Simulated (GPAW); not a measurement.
## In2O3 (R-3c): one start, several treatments of the self-energy

Aim: compare treatments of exchange, screening and correlation for the gap of In2O3 (R-3c).

Main program and level: GPAW 26.7.0; LDA and many-body steps on it, plane waves.

**The experiments to reproduce.**

- Gap 3.08 eV: optical gap from linear extrapolation of the absorption edge; UV-visible absorption, Tauc-type extrapolation; powder (hydrothermally grown microspheres, annealed at 400 C) (“Fabrication and performance enhancement of an In2O3/BiVO4 heterojunction for N-butanol gas sensing applications”, 2024, pmc:11650617).

Report form: the programs' logs are mostly left out.

### Step 1. Set-up

Symmetry: R-3c, No. 167, trigonal system. Conventional cell: a = 5.487 Å, b = 5.487 Å, c = 14.510 Å, α = 90.00°, β = 90.00°, γ = 120.00°. In has 6 O at 2.12 to 2.26 Å nearest. O has 4 In at 2.12 to 2.26 Å nearest. Farther neighbours and most contacts between anions are not listed.

As a file:

```cif
data_structure
_symmetry_space_group_name_H-M 'P 1'
_symmetry_Int_Tables_number 1
_cell_length_a 5.7818
_cell_length_b 5.7818
_cell_length_c 5.7818
_cell_angle_alpha 56.655
_cell_angle_beta 56.655
_cell_angle_gamma 56.655
_cell_volume 126.11
loop_
_atom_site_label
_atom_site_type_symbol
_atom_site_fract_x
_atom_site_fract_y
_atom_site_fract_z
_atom_site_occupancy
In1 In 0.35731 0.35731 0.35731 1
In2 In 0.14269 0.14269 0.14269 1
In3 In 0.64269 0.64269 0.64269 1
In4 In 0.85731 0.85731 0.85731 1
O5 O 0.54800 0.95200 0.25000 1
O6 O 0.25000 0.54800 0.95200 1
O7 O 0.95200 0.25000 0.54800 1
O8 O 0.45200 0.04800 0.75000 1
O9 O 0.75000 0.45200 0.04800 1
O10 O 0.04800 0.75000 0.45200 1
```

The cell and positions come from the Crystallography Open Database and are kept as given unless a step says otherwise. This is not the form that In2O3 usually takes at ambient conditions.

### Step 2. Empty states on the mesh, 4×4×4 mesh, 160 bands

This step: GPAW 26.7.0; DFT, LDA, plane waves, PAW.

The sums over transitions need many empty states on a uniform mesh; this step solves for them.

run.py

```python
import json
import numpy as np
from gpaw.mpi import world
from gpaw import GPAW

calc = GPAW('gs.gpw').fixed_density(kpts={'size': (4, 4, 4), 'gamma': True},
    nbands=186,
    convergence={'bands': 160},
    txt='nscf.txt')
calc.write('full.gpw', mode='all')
res = {}
kpts = calc.get_ibz_k_points()
res['kpts'] = kpts
res['eigenvalues'] = [calc.get_eigenvalues(kpt=k) for k in range(len(kpts))]
res['n_electrons'] = calc.get_number_of_electrons()

if world.rank == 0:
    with open('result.json', 'w') as f:
        json.dump(res, f, default=lambda x: x.tolist())
```

Command:

```bash
$ mpirun -n 4 gpaw python run.py
```

Run time: 2.5 min. Hardware: 4 MPI ranks of Arm Neoverse V1, shared host; peak memory 1.4 GiB; 10 min of CPU time.

Numbers from this step:

```
gap                                                           : 1.190 eV
k of the valence top                                          : 0.25, 0, 0
k of the conduction bottom                                    : 0, 0, 0
least direct gap                                              : 1.217 eV
k points computed                                             : 14
lowest point of the top converged band, above the valence top : 48.94 eV
```

On this mesh the gap is 1.190 eV.

### Step 3. G0W0, Godby-Needs plasmon pole

Now the one-shot GW correction: screening in the RPA, then the self-energy of the levels asked for.

This step: G0W0 with a vertex from the rALDA kernel on LDA, plane waves, PAW.

run.py

```python
import json
import numpy as np
from gpaw.mpi import world
from gpaw.response.g0w0 import G0W0

gw = G0W0('full.gpw',
    filename='gw',
    kpts=[0, 2],
    bands=(42, 46),
    ecut=65,
    nbands=150,
    integrate_gamma='WS',
    ppa=True,
    xc='rALDA',
    fxc_mode=None,
    fxc_modes=['GWP', 'GWS', 'GWG'],
    do_GW_too=True)
gw.calculate()
res = {mode: {k: v for k, v in r.items() if k != 'sigma_eskwn'}
       for mode, r in gw.all_results.items()}

if world.rank == 0:
    with open('result.json', 'w') as f:
        json.dump(res, f, default=lambda x: x.tolist())
```

Command:

```bash
$ mpirun -n 4 gpaw python run.py
```

It took 23 min on 4 MPI ranks; peak memory 10 GiB.

Numbers from this step:

- gap with the vertex in the polarisability: 2.234 eV
- gap with the vertex in the self-energy: 2.783 eV
- gap with the vertex in both: 2.583 eV
- G0W0 gap on the points computed: 2.459 eV
- least direct G0W0 gap on the computed points: 2.459 eV
- Z at the valence top: 0.7823
- Z at the conduction bottom: 0.8392
- starting gap on the mesh: 1.190 eV
- k of the valence top: 0, 0, 0
- k of the conduction bottom: 0, 0, 0

The gap on the mesh goes from 1.19 eV to 2.46 eV, a correction of +1.27 eV.

### Step 4. G0W0 with rALDA vertex

run.py, as its differences from that of step 3:

```diff
@@ -9,4 +9,4 @@
     bands=(42, 46),
-    ecut=65,
-    nbands=150,
+    ecut=39,
+    nbands=69,
     integrate_gamma='WS',
@@ -14,5 +14,3 @@
     xc='rALDA',
-    fxc_mode=None,
-    fxc_modes=['GWP', 'GWS', 'GWG'],
-    do_GW_too=True)
+    fxc_mode='GWG')
 gw.calculate()
```

Command:

```bash
$ mpirun -n 4 gpaw python run.py
```

Elapsed: 5.5 min, on 4 MPI ranks; peak memory 5.2 GiB; 22 min of CPU time.

This step gave:

| Item | Value |
| --- | --- |
| quasiparticle gap on the points computed | 3.060 eV |
| least direct quasiparticle gap on the computed points | 3.067 eV |
| Z at the valence top | 0.7671 |
| Z at the conduction bottom | 0.8438 |
| starting gap on the mesh | 1.190 eV |
| k of the valence top | 0.25, 0, 0 |
| k of the conduction bottom | 0, 0, 0 |

Against G0W0 in GPAW (4×4×4 mesh, 150 bands, screening to 65 eV, Godby-Needs plasmon pole), the gap moves by +0.601 eV.

### Step 5. Side by side

Times are wall times on 4 MPI ranks of Arm Neoverse V1, shared host, good to a factor of about two.

```tsv
run	mesh	bands	screening cutoff (eV)	DFT gap (eV)	gap on the mesh (eV)	direct (eV)	time
G0W0, Godby-Needs plasmon pole	4×4×4	150	65	1.190	2.459	2.459	23 min
G0W0 with rALDA vertex	4×4×4	69	39	1.190	3.060	3.067	5.5 min
```

### Step 6. Summary of results

```json
{"G0W0, Godby-Needs plasmon pole": "2.459 eV", "G0W0 with rALDA vertex": "3.060 eV", "known limits": "not at the basis limit; no spin-orbit coupling"}
```

In words: G0W0 with rALDA vertex: +0.601 eV against G0W0, Godby-Needs plasmon pole, at other bands or cutoff, so not like for like. With the rALDA kernel as a vertex the gap is 2.23 eV (in the polarisability), 2.78 eV (in the self-energy) and 2.58 eV (in both), against 2.46 eV without. Against experiment, by G0W0, Godby-Needs plasmon pole: the gap of 2.46 eV lies −0.62 eV from the measured 3.08 eV (optical, 2024). An exciton line or allowed optical edge lies below the quasiparticle gap by the binding energy; a forbidden edge can push the onset above it. These are gaps on the mesh, at modest bands and cutoff. The calculation has static nuclei and no excitons; a measured gap holds zero-point and thermal motion, which mostly lowers it. Bands and cutoff are finite, so the gap is not at the basis limit. The miss can reach some tenths of an eV and take either sign; the mesh is an error of its own. These stock PAW sets were not made for GW. In the G0W0 runs levels were corrected at 2 k points alone, so a gap called «on the mesh» is the least over those, and an edge elsewhere would be missed. Mesh or cutoff lie under what a gap needs, so these runs test behaviour and cost; their gaps are not to be quoted. The many-body steps are scalar-relativistic: spin-orbit coupling is not in them.

[Paths, hosts, dates, memory and timing lines, banners, echoed tables and standing remarks are left out of the program output.]

[Logs are printed without paths, hosts, clocks, repeated set-up lines and the standing remarks that a program may print on its own settings, such as how far it seeks lower states.]

[Runs of the session that timed out or met a known fault of the program may be left out.]

[Hosts, paths, dates, database ids (printed as entryN), source tags and the programs' standing remarks are cut or masked in the printed files.]
